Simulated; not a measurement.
## Where V_K puts its levels in the gap of KF (Fm-3m)

Aim: at which Fermi levels does V_K in KF (Fm-3m) change its charge? The model is a cell of 54 host atoms with 1 K taken out.

Main program and level: unnamed code; place-levels on PBEsol runs: charge-transition levels and formation energies with image-charge correction and potential alignment at the atomic sites; PAW set soft_1.

**1. Set-up**

The cell holds 53 atoms: 26 K and 27 F. Its edges and angles: a = 11.262 Å, b = 11.262 Å, c = 11.262 Å, α = 60.0°, β = 60.0°, γ = 60.0°. It derives from KF (space group Fm-3m). Nearest the centre at fractional (0.667, 0.667, 0.333): F28 at 2.65 Å, F32 at 2.65 Å, F44 at 2.65 Å, F34 at 2.65 Å, F46 at 2.65 Å, F50 at 2.65 Å, K13 at 3.75 Å, K9 at 3.75 Å.

The host's dielectric constants go in as inputs: 2.02 for the electrons alone, 6.21 with the ions, from a response run on this crystal (DFPT, PBEsol) at that run's own cell.

The cell's shortest repeat is 11.3 Å.

**2. Charge states**

Levels follow from differences of total energies between charge states, each relaxed by itself.

Random displacements of about 0.05 Å break the site symmetry at the start, so that the relaxation can reach a distorted minimum if there is one. Forces are taken at one point at (¼, ¼, ¼). The cell holds 1 electron more than the neutral one, with a uniform background that keeps it neutral on the whole.

The sampling was tested on the host first: at the k-points planned (1x1x1 shifted 0.25 0.25 0.25) its energy lies 0.000 eV an atom from the dense-mesh value, under the bound of 0.02 eV set for this test; that bounds the host's error, not the defect's.

One of the inputs; charge, spin and start change from state to state.

Contents of qm1.relax/input.yaml:

```yaml
crystal:
  lattice:
    - [0.0, 7.9632402, 7.9632402]
    - [7.9632402, 0.0, 7.9632402]
    - [7.9632402, 7.9632402, 0.0]
  atoms:
    - { symbol: K, position: [0.0, 0.0, 0.0] }
    - { symbol: F, position: [0.16666667, 0.16666667, 0.16666667] }
[... 6 atom lines left out ...]
    - { symbol: K, position: [0.0, 0.33333333, 0.33333333] }
[... 3 atom lines left out ...]
    - { symbol: K, position: [0.0, 0.66666667, 0.0] }
[... 1 atom line left out ...]
    - { symbol: K, position: [0.0, 0.66666667, 0.33333333] }
[... 5 atom lines left out ...]
    - { symbol: K, position: [0.33333333, 0.0, 0.33333333] }
[... 6 atom lines left out ...]
    - { symbol: F, position: [0.5, 0.5, 0.5] }
[... 3 atom lines left out ...]
    - { symbol: F, position: [0.5, 0.83333333, 0.16666667] }
    - { symbol: K, position: [0.33333333, 0.66666667, 0.33333333] }
    - { symbol: F, position: [0.5, 0.83333333, 0.5] }
    - { symbol: K, position: [0.33333333, 0.66666667, 0.66666667] }
[... 1 atom line left out ...]
    - { symbol: K, position: [0.66666667, 0.0, 0.0] }
[... 1 atom line left out ...]
    - { symbol: K, position: [0.66666667, 0.0, 0.33333333] }
    - { symbol: F, position: [0.83333333, 0.16666667, 0.5] }
[... 3 atom lines left out ...]
    - { symbol: F, position: [0.83333333, 0.5, 0.16666667] }
    - { symbol: K, position: [0.66666667, 0.33333333, 0.33333333] }
    - { symbol: F, position: [0.83333333, 0.5, 0.5] }
    - { symbol: K, position: [0.66666667, 0.33333333, 0.66666667] }
[... 1 atom line left out ...]
    - { symbol: K, position: [0.66666667, 0.66666667, 0.0] }
    - { symbol: F, position: [0.83333333, 0.83333333, 0.16666667] }
    - { symbol: F, position: [0.83333333, 0.83333333, 0.5] }
    - { symbol: K, position: [0.66666667, 0.66666667, 0.66666667] }
    - { symbol: F, position: [0.83333333, 0.83333333, 0.83333333] }
  host:
    repeats: [3, 3, 3]
    atoms:
      - { symbol: K, position: [0.0, 0.0, 0.0] }
      - { symbol: F, position: [0.5, 0.5, 0.5] }
total_charge: -1
basis:
  ecutwfc: 420
  xc_grid: 2
hamiltonian:
  xc: pbesol
  pseudopotentials: { kind: paw, paw: { folder: soft_1 }, xc_functional: pbe }
kpoints:
  mp_grid: { grid: [1, 1, 1], shift: [0.25, 0.25, 0.25] }
scf:
  occupations: { method: fixed }
  max_iter: 100
output:
  forces: true
  charged_corrections:
    epsilon: 2.02
    static_epsilon: 6.21
    defect_position: [0.666667, 0.666667, 0.333333]
relax:
  f_tol: 0.02
  max_steps: 80
  random_displacement: { amplitude: 0.05, seed: 2463 }
checkpoint:
  write: "../qm1.relax.run"
  compress: false
  write_wavefunctions: true
  write_every: 100000
```

Run with:

```console
> dft run input.yaml --threads 4 --pin off --max-ram 7536MiB --backend cpu --events-out ev --progress --plain --runs-dir out
```

The relaxed structure is kept and the sampling changed to a 2×2×2 shifted mesh.

The run of this state that the levels use, under PBEsol:

Contents of qm1.point/input.yaml:

```yaml
crystal:
  checkpoint: "../qm1.relax.run"
  host: checkpoint
total_charge: -1
basis:
  ecutwfc: 420
  xc_grid: 2
hamiltonian:
  xc: pbesol
  pseudopotentials: { kind: paw, paw: { folder: soft_1 }, xc_functional: pbe }
kpoints:
  mp_grid: { grid: [2, 2, 2], shift: [0.5, 0.5, 0.5] }
scf:
  occupations: { method: fermi_dirac, width: 0.01 }
  max_iter: 100
output:
  forces: true
  eigenvalues: true
  charged_corrections:
    epsilon: 2.02
    static_epsilon: 6.21
    defect_position: [0.666667, 0.666667, 0.333333]
  eigenstates: { localisation: true }
  populations: true
  band_densities: [{ bands: [v1, v1] }, { bands: [c1, c1] }]
  write_density: true
  write_potential: true
  volumetric_format: npy
  elf: true
checkpoint:
  read: "../qm1.relax.run"
  write: "../qm1.point.run"
  compress: false
  write_wavefunctions: false
  write_every: 100000
```

Relaxations under PBEsol at one point at (¼, ¼, ¼); times on 4 threads of Arm Neoverse V2, shared host:

```tsv
charge	moment (μB)	occupations	outcome	steps	largest displacement against the far atoms (Å)	time
−1	0	fixed	converged	4	0.20	40 s
0	1	fixed	converged	4	0.19	6.9 min
+1	0	fixed	not converged	-	-	50 s
+1	0	fermi-dirac	converged	3	0.20	80 s
+1	2	fixed	converged	4	0.20	3.4 min
```

Single points under PBEsol at a 2×2×2 shifted mesh; times on 4 threads of Arm Neoverse V2, shared host:

```tsv
charge	moment (μB)	occupations	outcome	time
−1	0	fermi-dirac	converged	65 s
0	1	fermi-dirac	converged	4 min
+1	0	fermi-dirac	converged	89 s
+1	2	fermi-dirac	converged	4.8 min
```

Distances (Å) from the ideal centre to the nearest atoms after relaxation with PBEsol:

```tsv
charge	moment (μB)	1.	2.	3.	4.	5.	6.
−1	0	F 2.84	F 2.85	F 2.85	F 2.85	F 2.85	F 2.86
0	1	F 2.84	F 2.84	F 2.85	F 2.85	F 2.85	F 2.85
+1	0	F 2.85	F 2.85	F 2.85	F 2.85	F 2.86	F 2.86
+1	2	F 2.84	F 2.85	F 2.85	F 2.85	F 2.86	F 2.86
```

**3. place-levels, PBEsol**

A charged cell interacts with its images and the background, and its potential has another zero than the host's. place-levels removes the first by a point-charge model, screened by the static dielectric constant since the ions have relaxed around the charge, and the second by comparing potentials at atoms far from the defect.

The host is a run of the defect-free crystal in the same cutoffs, grids and k-points, so that basis and sampling errors cancel in part in the differences. Its band edges come from a run of the primitive cell that searches the zone for them. Chemical potentials are energies per atom of K (bcc), run with the same functional and cutoff.

Contents of levels.point.yaml:

```yaml
host:
  run: host.point.run
  levels_from: { run: edges.point.run }
states: [qm1.point.run, q0_M1.point.run, qp1.point.run, qp1_M2.point.run]
geometry_from:
  qm1.point.run: qm1.relax.run
  q0_M1.point.run: q0_M1.relax.run
  qp1.point.run: qp1.relax_smeared.run
  qp1_M2.point.run: qp1_M2.relax.run
chemical_potentials:
  K:
    energy: -1516.030681
    dataset: <sha256 of the dataset>
epsilon: 2.02
static_epsilon: 6.21
vertical:
  - { from: qm1.point.run, to: qm1.point_neutral.run }
  - { from: qp1.point.run, to: qp1.point_neutral.run }
  - { from: qp1_M2.point.run, to: qp1_M2.point_neutral.run }
```

Run with:

```console
> dft place-levels levels.point.yaml -- --threads 4 --pin off --max-ram 7536MiB
```

Numbers of over 12 decimals in the logs are rounded to 6 here.

Log:

```text
[... repeated set-up lines and file paths are left out, and long positions are rounded to six places ...]
(+1/0) 0.000 eV above the valence edge (-0.172 eV without the band-filling correction), 6.145 eV under the conduction edge
(0/-1) 0.308 eV above the valence edge, 5.838 eV under the conduction edge
formation energy of charge +1: +5.957 eV with the Fermi level at the valence edge
formation energy of charge 0: +5.957 eV with the Fermi level at the valence edge
formation energy of charge -1: +6.264 eV with the Fermi level at the valence edge
vertical -1 to 0: no energy, since no alignment is typed
  the change from vertical[0].from (qm1.point.run) to vertical[0].to (qm1.point_neutral.run): by its potential at epsilon 2.02 it stands at 0.667 0.667 0.334, with an rms radius of about 5.9 Å (3.4 3.4 3.4 Å across the planes of the cell's vectors); [...]
vertical +1 to 0: no energy, since no alignment is typed
  the change from vertical[1].from (qp1.point.run) to vertical[1].to (qp1.point_neutral.run): by its potential at epsilon 2.02 it stands at 0.166 0.167 0.832, with an rms radius of about 7.3 Å (4.2 4.2 4.2 Å across the planes of the cell's vectors); [...]
vertical +1 to 0: no energy, since no alignment is typed
  the change from vertical[2].from (qp1_M2.point.run) to vertical[2].to (qp1_M2.point_neutral.run): by its potential at epsilon 2.02 it is spread over the cell along a vector, with an rms radius of about 7.7 Å (4.4 4.4 4.4 Å across the planes of the cell's [...]
  edges by pbesol of host.levels_from (edges.point.run), its mesh sampled to repeats of 33.79 Å (the valence edge +0.026 eV and the conduction edge -0.203 eV from those of the host's own run), gap 6.145 eV; the host is sampled to repeats of 22.52 Å
  the defect's cells are sampled to repeats of 22.52 Å, like sampling
  charge +1: -61095.3049 eV with its correction of -0.219 eV, at epsilon 6.21, aligned at sites: -0.5528 eV, mean over 21 atomic sites at or beyond 5.63 Å from the defect at [0.6667, 0.6667, 0.3333], with +0.000000 for the charge's moments and without [...]
  states[3] (qp1_M2.point.run): levels filled in part (TS 0.032 eV): its energy is of no whole electron's
  charge 0: +0.000 eV for its dipole among its images, +0.000 omitted
  states[1] (q0_M1.point.run): levels filled in part (TS 0.020 eV): its energy is of no whole electron's
  charge -1: -61092.2029 eV with its correction of +0.556 eV, at epsilon 6.21, aligned at sites: -0.2218 eV, mean over 21 atomic sites at or beyond 5.63 Å from the defect at [0.6667, 0.6667, 0.3333], with +0.000000 for the charge's moments and without [...]
  charge +1: states[2] (qp1.point.run) stands 0.039 eV higher, with a moment of 0.00 μB against 2.00
  states[2] (qp1.point.run): levels filled in part (TS 0.047 eV): its energy is of no whole electron's
  of states[3] (qp1_M2.point.run): it parts from the run at its places by a charge that spreads by about 4.4 Å along one vector (1.6 Å or more is wide), by its potential at epsilon 2.02, taken for that of held ions (one typed too small widens it), where the [...]
  of states[1] (q0_M1.point.run): its alignment with the host at atomic sites is doubtful: the cell is too small to show whether the defect's potential has decayed: take a larger one
  of states[0] (qm1.point.run): it parts from the run at its places by a charge that spreads by about 3.4 Å along one vector (1.6 Å or more is wide), by its potential at epsilon 2.02, taken for that of held ions (one typed too small widens it), where the cell [...]
  of states[2] (qp1.point.run): it parts from the run at its places by a charge that spreads by about 4.2 Å along one vector (1.6 Å or more is wide), by its potential at epsilon 2.02, taken for that of held ions (one typed too small widens it), where the cell [...]
  of vertical[0].from (qm1.point.run): it parts from the run at its places by a charge that spreads by about 3.4 Å along one vector (1.6 Å or more is wide), by its potential at epsilon 2.02, taken for that of held ions (one typed too small widens it), where [...]
  vertical[0].to (qm1.point_neutral.run): levels filled in part (TS 0.021 eV): its energy is of no whole electron's
  vertical[1].from (qp1.point.run): levels filled in part (TS 0.047 eV): its energy is of no whole electron's
  of vertical[1].from (qp1.point.run): it parts from the run at its places by a charge that spreads by about 4.2 Å along one vector (1.6 Å or more is wide), by its potential at epsilon 2.02, taken for that of held ions (one typed too small widens it), where [...]
  vertical[1].to (qp1.point_neutral.run): levels filled in part (TS 0.020 eV): its energy is of no whole electron's
  vertical[2].from (qp1_M2.point.run): levels filled in part (TS 0.032 eV): its energy is of no whole electron's
  of vertical[2].from (qp1_M2.point.run): it parts from the run at its places by a charge that spreads by about 4.4 Å along one vector (1.6 Å or more is wide), by its potential at epsilon 2.02, taken for that of held ions (one typed too small widens it), [...]
  vertical[2].to (qp1_M2.point_neutral.run): levels filled in part (TS 0.020 eV): its energy is of no whole electron's
```

Elapsed: 0.41 s, on 4 threads of Arm Neoverse V2, shared host.

Levels between the charges placed, in eV above the valence top:

```tsv
	gap (eV)	(+1/0)	(0/−1)
PBEsol	6.15	0.00	0.31
```

Corrections by state:

```tsv
charge	moment (μB)	image terms and alignment (eV)	band filling (eV)	ε used	over the lowest of its charge, as the program ranks them, band filling apart (eV)
+1	2.0	-0.219	-0.172	6.21	0.000
0	1.0	0.000	-	-	0.000
−1	0.0	0.556	-	6.21	0.000
+1	0.0	-0.235	-	6.21	0.039
```

The charged structures listed were also run neutral, and place-levels reads from each pair, by the potential or the spins, how wide the charge is by which they differ; that can be the carrier of either run.

```tsv
charge	rms radius (Å)	spread where it is widest against the cell (Å)	wide from (Å)	reading
+1	7.7	4.44	1.59	wide
−1	5.9	3.40	1.59	wide
```

The neutral runs of these pairs need not share the spin of the lowest neutral state, and very wide values only mean spread over the cell.

From the program's caveats on the states, each cut to its opening words:

- charge +1 (2 μB): it parts from the run at its places by a charge that spreads by about 4.4 Å along one vector (1.6 Å or more is wide), by its potential at epsilon 2.02, taken [...]
- charge +1 (2 μB): a band-filling correction moves a carrier to the host's band edge, which changes its energy by -0.172 eV
- charge +1 (2 μB), 0 (1 μB), −1, +1: its alignment with the host at atomic sites is doubtful: the cell is too small to show whether the defect's potential has decayed: take a larger one
- charge −1: it parts from the run at its places by a charge that spreads by about 3.4 Å along one vector (1.6 Å or more is wide), by its potential at epsilon 2.02, taken [...]
- charge +1: it parts from the run at its places by a charge that spreads by about 4.2 Å along one vector (1.6 Å or more is wide), by its potential at epsilon 2.02, taken [...]

Chemical potentials of the elements' reference phases, run alike. Formation energies (elemental references), with the Fermi level at the valence top and at the conduction bottom (gap 6.15 eV):

```tsv
charge	at valence top (eV)	at conduction bottom (eV)	correction included (eV)
+1	5.96	12.10	-0.39
0	5.96	5.96	0.00
−1	6.26	0.12	0.56
```

```csv
Fermi level (eV),lowest formation energy (eV)
0.00,5.96
0.56,5.71
1.12,5.15
1.67,4.59
2.23,4.03
2.79,3.47
3.35,2.91
3.91,2.35
4.47,1.79
5.03,1.24
5.59,0.68
6.15,0.12
```

**4. Results**

* gap of the host: 6.15 eV (PBEsol)
* level (plus 1/0): 0.00 eV above the valence top (-0.17 eV above the valence top without the band-filling term)
* level (0/minus 1): 0.31 eV above the valence top
* lowest of the charges placed, just above the valence top (0.02 eV): 0
* lowest of the charges placed, just below the conduction bottom (0.02 eV): −1
* lowest formation energy at mid-gap of the charges run, elemental references: 3.19 eV

In words: Of the charges placed (−1, 0 and +1), the lowest changes at 0.31 eV (0/−1) above the valence top, in a gap of 6.15 eV. (0/−1) lies nearer to a band edge than the share of the finite-size correction in it (0.56 eV), and that correction holds for a localised charge alone. Charges below −1 were not placed, so these runs say nothing of levels that involve them. States placed: +1 at 2 μB and 0 μB; 0 at 1 μB; −1 at 0 μB. Other spin states or structures, where not listed, weren't placed. The program finds carriers beyond a band edge of the host and adds a band-filling term at charge +1 (-0.17 eV); steps to such a charge show no bound level, and a defect level inside a band would be read the same way. The program doubts the alignment of potentials for at least one state, a sign that the cell is small. What this leaves open: PBEsol makes the gap too small and tends to spread out bound carriers; where a gas molecule sets a chemical potential or the host's formation energy, its binding is uncorrected.

[Logs are printed without paths, hosts, clocks, repeated set-up lines and the standing remarks that a program may print on its own settings, such as how far it seeks lower states.]

[Hosts, paths, dates, database ids (printed as entryN), source tags and the programs' standing remarks are cut or masked in the printed files.]

[Where a table of states has a column of steps, it counts the stored structures, which are thinned; the runs took as many ionic steps or more.]

[A defect's name tells the site on which it was built; relaxed atoms can leave that site.]

[For some hosts the program warned that the k-mesh of the response run may be too coarse for force constants and the static dielectric constant; such warnings are not shown here.]
